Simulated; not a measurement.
# Angle-resolved view of the (100) face of fcc Cu (8-atom slab), part 2 of 2

Wanted: the bands by layer, the work function or ionisation potential, and valence spectra of the (100) face of fcc Cu (8-atom slab).

What experiments report for this system:
- Work function, clean Cu(100) surface: 4.65 eV (UPS (He I) secondary electron cut-off, normal emission; single crystal cleaned by Ar+ bombardment and annealing in UHV). “Self-assembly of the chiral donor-acceptor molecule DCzDCN on Cu(100)”, 2023, arxiv:2310.19534.
- Work function, bare Cu(100) surface: 4.73 eV (clean single crystal surface, literature value; cited literature value, quoted in passing; measurement method and temperature not given). Quoted in “Contrasting Mechanisms for Photodissociation of Methyl Halides Adsorbed on Thin Films of C6H6 and C6F6”, 2021, arxiv:2101.10381.

DFT, PBEsol, plane-wave PAW, scalar-relativistic; PAW set soft_1.

So far, work function, upper face (eV): step 3 (relaxation) 4.65.

## 4. Bands by layer (continued)

From the Fermi level. The planar mean, electrostatic potential by z:

z (Å), planar mean, electrostatic potential (eV) and a bar from the least value:
```
      0.0        4.7 ##############################
      0.5        4.7 ##############################
      1.0        4.7 ##############################
      1.5        4.7 ##############################
      2.0        4.7 ##############################
      2.5        4.7 ##############################
      3.0        4.7 ##############################
      3.5        4.6 ##############################
      4.0        4.6 ##############################
      4.5        4.5 ##############################
      5.0        4.2 #############################
      5.5        3.2 ############################
      6.0       -1.9 #####################
      6.5      -14.2 ####
      7.0      -14.1 ####
      7.5       -4.0 ##################
      8.0      -10.7 ########
      8.5      -16.6 
      9.0       -7.3 #############
      9.5       -4.8 #################
     10.0      -15.5 ##
     10.5      -13.1 #####
     11.0       -3.1 ###################
     11.5      -10.8 ########
     12.0      -16.5 
     12.5       -6.8 ##############
     13.0       -3.6 ##################
     13.5      -14.7 ###
     14.0      -14.1 ####
     14.5       -3.5 ###################
     15.0       -9.6 ##########
     15.5      -16.7 
     16.0       -8.1 ############
     16.5       -4.2 ##################
     17.0      -15.0 ##
     17.5      -14.0 ####
     18.0       -3.9 ##################
     18.5      -11.0 ########
     19.0      -16.1 #
     19.5       -5.7 ###############
     20.0        2.4 ###########################
     20.5        4.0 #############################
     21.0        4.5 ##############################
     21.5        4.6 ##############################
     22.0        4.6 ##############################
     22.5        4.7 ##############################
     23.0        4.7 ##############################
     23.5        4.7 ##############################
     24.0        4.7 ##############################
     24.5        4.7 ##############################
     25.0        4.7 ##############################
     25.5        4.7 ##############################
```

Shapes are the site's partial DOS without matrix elements, which overweights lines from ligand s bands. Intensity, Cu L-alpha against emission energy less the core level's binding energy, zero at the Fermi level; read off at these points:

emission energy less the core level's binding energy (eV), intensity, Cu L-alpha (% of the unpolarised maximum) and a bar:
```
    -11.0        0.5 
    -10.5        0.5 
    -10.0        0.6 
     -9.5        0.7 
     -9.0        0.9 
     -8.5        1.1 
     -8.0        1.4 
     -7.5        1.9 
     -7.0        2.7 #
     -6.5        4.0 #
     -6.0        6.6 ##
     -5.5       12.5 ####
     -5.0       25.4 ########
     -4.5       44.7 #############
     -4.0       59.7 ##################
     -3.5       74.2 ######################
     -3.0       89.0 ###########################
     -2.5       94.7 ############################
     -2.0       99.9 ##############################
     -1.5       75.0 ######################
     -1.0       28.6 ########
     -0.5       13.3 ####
      0.0        7.2 ##
      0.5        4.0 #
      1.0        2.6 #
```

Window up to 4.2 eV. Shell moments, by row:

| element | shell | occupied states an atom | centre of occupied part (eV) | rms width of occupied part (eV) | centre up to the window's top (eV) | rms width up to the window's top (eV) |
| --- | --- | --- | --- | --- | --- | --- |
| Cu | 4s | 1.031 | -4.641 | 2.557 | -2.596 | 3.795 |
| Cu | 4p* | 0.175 | -2.655 | 1.787 | 1.13 | 2.534 |
| Cu | 3d | 9.795 | -2.832 | 1.077 | -2.77 | 1.192 |

Recipe: projected DOS times atomic cross section and asymmetry factor (unpolarised light, 60° from the beam), occupied states only, Fermi edge at 300 K, a Lorentzian width of 0.1 eV growing by 0 eV per eV of binding energy, and a resolution of 0.6 eV. Each atom is damped by exp[−depth/(λ cos θ)], θ = 0° from the normal, λ from the universal curve. Curves are cut 10 eV under the photon energy, above any shell that the free atom's threshold puts out of reach, or at the lower edge of the window: 11.2 eV at 21.2 eV, 11.3 eV at 40.8 eV, 11.3 eV at 600 eV, 11.3 eV at 1486.7 eV and 11.3 eV at 9251.7 eV. A star in tables and legends marks shells that hold the states left over by the projection (1.5 % of the filled ones), a stand-in for orbitals that the files don't project on. Matrix elements of the solid and inelastic losses aren't modelled, nor non-dipole terms, which matter above 3 keV.

How the area divides among the shells (%):

| shell | 21.2 eV | 40.8 eV | 600 eV | 1486.7 eV | 9251.7 eV |
| --- | --- | --- | --- | --- | --- |
| Cu 4s | 0.4 | 0.4 | 1.0 | 3.8 | 52.1 |
| Cu 3d | 99.5 | 99.6 | 99.0 | 96.1 | 47.5 |

Regions along c: top from 16.3 to 22.9 Å, middle from 10.3 to 15.4 Å.

States with weight above 0.08 nearest the zero at (½,0) of the zone, within the window kept, -7.8 to 2.7 eV (levels that the program groups as degenerate share a row):

| E (eV) | weight, total | weight, top | weight, middle |
| --- | --- | --- | --- |
| -1.96 | 2.00 | 0.74 | 0.35 |
| -1.91 | 2.00 | 0.52 | 0.59 |
| -1.72 | 2.00 | 0.53 | 0.75 |
| -1.59 | 2.00 | 0.75 | 0.28 |
| -1.57 | 2.00 | 1.00 | 0.00 |
| -1.55 | 2.00 | 0.44 | 0.83 |
| -1.53 | 2.00 | 0.00 | 0.61 |
| -1.51 | 2.00 | 0.00 | 2.00 |
| -1.13 | 2.00 | 1.00 | 0.00 |
| 1.57 | 2.00 | 0.32 | 1.02 |

States with weight above 0.08 nearest the zero at Γ of the zone, within the window kept, -7.8 to 2.7 eV (levels that the program groups as degenerate share a row):

| E (eV) | weight, total | weight, top | weight, middle |
| --- | --- | --- | --- |
| -1.81 | 1.00 | 0.10 | 0.40 |
| -1.77 | 2.00 | 0.44 | 0.99 |
| -1.69 | 1.00 | 0.04 | 0.71 |
| -1.52 | 2.00 | 0.84 | 0.17 |
| -1.47 | 1.00 | 0.49 | 0.01 |
| -1.47 | 1.00 | 0.48 | 0.01 |
| -1.45 | 2.00 | 0.57 | 0.63 |
| -0.62 | 1.00 | 0.29 | 0.36 |
| 0.81 | 1.00 | 0.39 | 0.10 |
| 1.61 | 1.00 | 0.29 | 0.32 |

States with weight above 0.08 nearest the zero at (0,½) of the zone, within the window kept, -7.8 to 2.7 eV (levels that the program groups as degenerate share a row):

| E (eV) | weight, total | weight, top | weight, middle |
| --- | --- | --- | --- |
| -2.36 | 2.00 | 0.64 | 0.55 |
| -2.06 | 2.00 | 0.24 | 0.97 |
| -1.81 | 2.00 | 0.37 | 1.05 |
| -1.76 | 2.00 | 0.45 | 0.72 |
| -1.61 | 2.00 | 0.69 | 0.39 |
| -1.52 | 2.00 | 0.81 | 0.25 |
| -0.81 | 2.00 | 0.35 | 0.87 |
| -0.47 | 2.00 | 0.26 | 1.34 |
| -0.34 | 2.00 | 0.50 | 0.43 |
| -0.13 | 2.00 | 1.00 | 0.00 |

States with weight above 0.08 nearest the zero at (½,½) of the zone, within the window kept, -7.8 to 2.7 eV (levels that the program groups as degenerate share a row):

| E (eV) | weight, total | weight, top | weight, middle |
| --- | --- | --- | --- |
| -2.36 | 2.00 | 0.64 | 0.55 |
| -2.06 | 2.00 | 0.24 | 0.97 |
| -1.81 | 2.00 | 0.37 | 1.05 |
| -1.76 | 2.00 | 0.45 | 0.72 |
| -1.61 | 2.00 | 0.69 | 0.39 |
| -1.52 | 2.00 | 0.81 | 0.25 |
| -0.81 | 2.00 | 0.35 | 0.87 |
| -0.47 | 2.00 | 0.26 | 1.34 |
| -0.34 | 2.00 | 0.50 | 0.43 |
| -0.13 | 2.00 | 1.00 | 0.00 |

The largest force component on a free atom is 0.013 eV/Å, so the atoms are at rest for these settings too. At the Fermi level the DOS is 2.42 states/eV a cell.

## 5. Z+1 stand-in on atom 1

System of this step: ZnCu31. The cell holds 32 atoms: 1 Zn and 31 Cu. Its edges and angles: a = 5.112 Å, b = 7.230 Å, c = 25.652 Å, α = 90.0°, β = 90.0°, γ = 135.0°. It derives from Cu. Regions: L1, 4 atoms (1 Zn and 3 Cu); L2, 4 atoms (4 Cu); L3, 4 atoms (4 Cu); mid, 8 atoms (8 Cu); rest, 12 atoms (12 Cu). Vacuum lies along c.

An atom with a screened core hole acts much like the next element, so total energies with that element on different sites give core-level shifts. The cell is repeated 2×2×1 to part the stand-in from its images.

input.yaml

```yaml
crystal:
  lattice:
    - [5.112382028, 0.0, 0.0]
    - [-5.112382028, 5.112382028, 0.0]
    - [0.0, 0.0, 25.6525]
  atoms:
    - { symbol: Zn, position: [0.5, 0.5, 0.7371123442] }
    - { symbol: Cu, position: [0.5, 1.0, 0.7371123442] }
    - { symbol: Cu, position: [1.0, 0.5, 0.7371123442] }
    - { symbol: Cu, position: [1.0, 1.0, 0.7371123442] }
    - { symbol: Cu, position: [0.5, 0.25, 0.6712716597] }
    - { symbol: Cu, position: [0.5, 0.75, 0.6712716597] }
    - { symbol: Cu, position: [1.0, 0.25, 0.6712716597] }
    - { symbol: Cu, position: [1.0, 0.75, 0.6712716597] }
[... 20 atom lines left out ...]
    - { symbol: Cu, position: [0.5, 0.25, 0.2628876558] }
    - { symbol: Cu, position: [0.5, 0.75, 0.2628876558] }
    - { symbol: Cu, position: [1.0, 0.25, 0.2628876558] }
    - { symbol: Cu, position: [1.0, 0.75, 0.2628876558] }
kpoints:
  mp_grid: { grid: [10, 10, 1] }
scf:
  occupations: { method: fermi_dirac, width: 0.05 }
  n_extra_bands: 10
hamiltonian:
  xc: pbesol
  pseudopotentials: { kind: paw, paw: { folder: soft_1 }, xc_functional: pbe }
output:
  forces: true
  write_potential: true
  volumetric_format: []
efield:
  axis: 3
  dipole_correction: true
```

Started as:

```sh
dft run input.yaml --threads 8 --pin off --max-ram 22528MiB --backend cpu --events-out ev --progress --plain --runs-dir out
```

It took 2.2 min on 8 threads of AMD EPYC 7B13 (Zen 3), shared host; peak memory 9.4 GiB.

Numbers from this step:

- free energy: -207527.6275 eV
- energy at zero smearing: -207527.5851 eV
- smearing term TS: 0.08474 eV
- Fermi energy: 7.128 eV
- symmetry operations: 8

## 6. Z+1 stand-in on atom 5

System of this step: ZnCu31. The cell holds 32 atoms: 31 Cu and 1 Zn. Its edges and angles: a = 5.112 Å, b = 7.230 Å, c = 25.652 Å, α = 90.0°, β = 90.0°, γ = 135.0°. It derives from Cu. Regions: L1, 4 atoms (4 Cu); L2, 4 atoms (1 Zn and 3 Cu); L3, 4 atoms (4 Cu); mid, 8 atoms (8 Cu); rest, 12 atoms (12 Cu). Vacuum lies along c.

The same swap on atom 5.

input.yaml: that of step 5 with these lines changed.

```diff
@@ -6,3 +6,3 @@
   atoms:
-    - { symbol: Zn, position: [0.5, 0.5, 0.7371123442] }
+    - { symbol: Cu, position: [0.5, 0.5, 0.7371123442] }
     - { symbol: Cu, position: [0.5, 1.0, 0.7371123442] }
@@ -10,3 +10,3 @@
     - { symbol: Cu, position: [1.0, 1.0, 0.7371123442] }
-    - { symbol: Cu, position: [0.5, 0.25, 0.6712716597] }
+    - { symbol: Zn, position: [0.5, 0.25, 0.6712716597] }
     - { symbol: Cu, position: [0.5, 0.75, 0.6712716597] }
```

Run time: 2.4 min. Hardware: 8 threads; peak memory 9.4 GiB; 19 min of CPU time.

Numbers from this step:

```yaml
free_energy: -207527.3282 eV
energy_at_zero_smearing: -207527.2840 eV
smearing_term_ts: 0.08848 eV
fermi_energy: 7.109 eV
```

## 7. Z+1 stand-in on atom 9

System of this step: ZnCu31. The cell holds 32 atoms: 31 Cu and 1 Zn. Its edges and angles: a = 5.112 Å, b = 7.230 Å, c = 25.652 Å, α = 90.0°, β = 90.0°, γ = 135.0°. It derives from Cu. Regions: L1, 4 atoms (4 Cu); L2, 4 atoms (4 Cu); L3, 4 atoms (1 Zn and 3 Cu); mid, 8 atoms (8 Cu); rest, 12 atoms (12 Cu). Vacuum lies along c.

The same swap on atom 9.

input.yaml: that of step 6 with these lines changed.

```diff
@@ -10,3 +10,3 @@
     - { symbol: Cu, position: [1.0, 1.0, 0.7371123442] }
-    - { symbol: Zn, position: [0.5, 0.25, 0.6712716597] }
+    - { symbol: Cu, position: [0.5, 0.25, 0.6712716597] }
     - { symbol: Cu, position: [0.5, 0.75, 0.6712716597] }
@@ -14,3 +14,3 @@
     - { symbol: Cu, position: [1.0, 0.75, 0.6712716597] }
-    - { symbol: Cu, position: [0.5, 0.5, 0.6030306178] }
+    - { symbol: Zn, position: [0.5, 0.5, 0.6030306178] }
     - { symbol: Cu, position: [0.5, 1.0, 0.6030306178] }
```

The job ended after 2.1 min (8 threads; peak memory 9.4 GiB).

Numbers from this step:

- free energy: -207527.3543 eV
- energy at zero smearing: -207527.3106 eV
- smearing term TS: 0.08739 eV
- Fermi energy: 7.105 eV

## 8. Z+1 stand-in on atom 13

System of this step: ZnCu31. The cell holds 32 atoms: 31 Cu and 1 Zn. Cell: a = 5.112 Å, b = 7.230 Å, c = 25.652 Å, α = 90.0°, β = 90.0°, γ = 135.0°. It derives from Cu. Regions: L1, 4 atoms (4 Cu); L2, 4 atoms (4 Cu); L3, 4 atoms (4 Cu); mid, 8 atoms (1 Zn and 7 Cu); rest, 12 atoms (12 Cu). Vacuum lies along c.

The same swap on atom 13.

input.yaml: that of step 7 with these lines changed.

```diff
@@ -14,3 +14,3 @@
     - { symbol: Cu, position: [1.0, 0.75, 0.6712716597] }
-    - { symbol: Zn, position: [0.5, 0.5, 0.6030306178] }
+    - { symbol: Cu, position: [0.5, 0.5, 0.6030306178] }
     - { symbol: Cu, position: [0.5, 1.0, 0.6030306178] }
@@ -18,3 +18,3 @@
     - { symbol: Cu, position: [1.0, 1.0, 0.6030306178] }
-    - { symbol: Cu, position: [0.5, 0.25, 0.535230484] }
+    - { symbol: Zn, position: [0.5, 0.25, 0.535230484] }
     - { symbol: Cu, position: [0.5, 0.75, 0.535230484] }
```

Run time: 2.2 min. Hardware: 8 threads; peak memory 9.4 GiB.

This step gave:

```yaml
free_energy: -207527.3646 eV
energy_at_zero_smearing: -207527.3195 eV
smearing_term_ts: 0.09023 eV
fermi_energy: 7.102 eV
```

## 9. Shifts from the Z+1 runs

An atom with a screened core hole acts like the next element, so the difference of two such total energies is the shift between the two sites; positive is more bound. Shifts count from the last listed atom of each element.

| atom | region | replaced by | shell meant | free energy (eV) | shift (eV) |
| --- | --- | --- | --- | --- | --- |
| Cu1 | layer 1 | Zn | 2p | -207527.627 | -0.26 |
| Cu5 | layer 2 | Zn | 2p | -207527.328 | +0.04 |
| Cu9 | layer 3 | Zn | 2p | -207527.354 | +0.01 |
| Cu13 | middle | Zn | 2p | -207527.365 | +0.00 |

The stand-in's nearest image is 5.1 Å away. The method gives no absolute levels and the same shift for every shell of an atom.

## 10. Summary of results

| Quantity | Value |
| --- | --- |
| work function | 4.66 eV |
| Cu 3d centre of the filled part above −10 eV, from the plotted curve, middle | -2.92 eV |
| Cu 3d centre of the filled part above −10 eV, from the plotted curve, layer 1 | -2.46 eV |
| Cu 3d centre of the filled part above −10 eV, from the plotted curve, layer 3 | -2.96 eV |
| Cu core shifts among the listed atoms, from the last listed one | -0.26 to +0.04 eV |

The Fermi level of the (100) face of fcc Cu (8-atom slab) lies 4.66 eV below the vacuum. Only the strongest levels a point were stored, too few to count surface states. Core shifts by the Z+1 route: Cu -0.26 to +0.04 eV. Among the sites run, the most bound Cu 2p level is that of Cu5 (layer 2), bonded to 12 Cu; the least bound, 0.30 eV shallower, that of Cu1 (layer 1), bonded to 8 Cu. At 21.2 eV the valence spectrum has its highest listed peak within 10.8 eV at 1.9 eV (Cu 3d). At 1486.7 eV the valence spectrum has its highest listed peak within 10.9 eV at 1.9 eV (Cu 3d). The shell named is the one with most of the intensity, cross sections included, not always the one with most states there. In the main run, from 1486.7 eV towards hard X-rays the Cu 4s share grows by 48 points, as its cross section falls more slowly with photon energy than those of the shells it gains on. Against experiment, the work function is 4.66 eV here and 4.65 eV measured (“Self-assembly of the chiral donor-acceptor molecule DCzDCN on Cu(100)”, 2023, arxiv:2310.19534), alike to 0.05 eV. Papers on this face give 4.65 to 4.73 eV, so a single measurement carries that much doubt. Small or evenly spaced maxima in the DOS and spectra can be ripples of the k-mesh or the slab's few quantum-well levels. The slab's own atoms span 12.2 Å, so bulk bands appear as a few quantum-well levels, and states of the two faces can mix. The program warns of density or levels in the vacuum in some of these runs, so vacuum levels and energy differences can be a little off.

[Logs are printed without paths, hosts, clocks, repeated set-up lines and the standing remarks that a program may print on its own settings, such as how far it seeks lower states.]

[Hosts, paths, dates, database ids (printed as entryN), source tags and the programs' standing remarks are cut or masked in the printed files.]

[Maps of the electrostatic potential energy from the program leave out the sawtooth potential of an applied field or a dipole correction, so their vacuum need not be flat; work functions include it.]
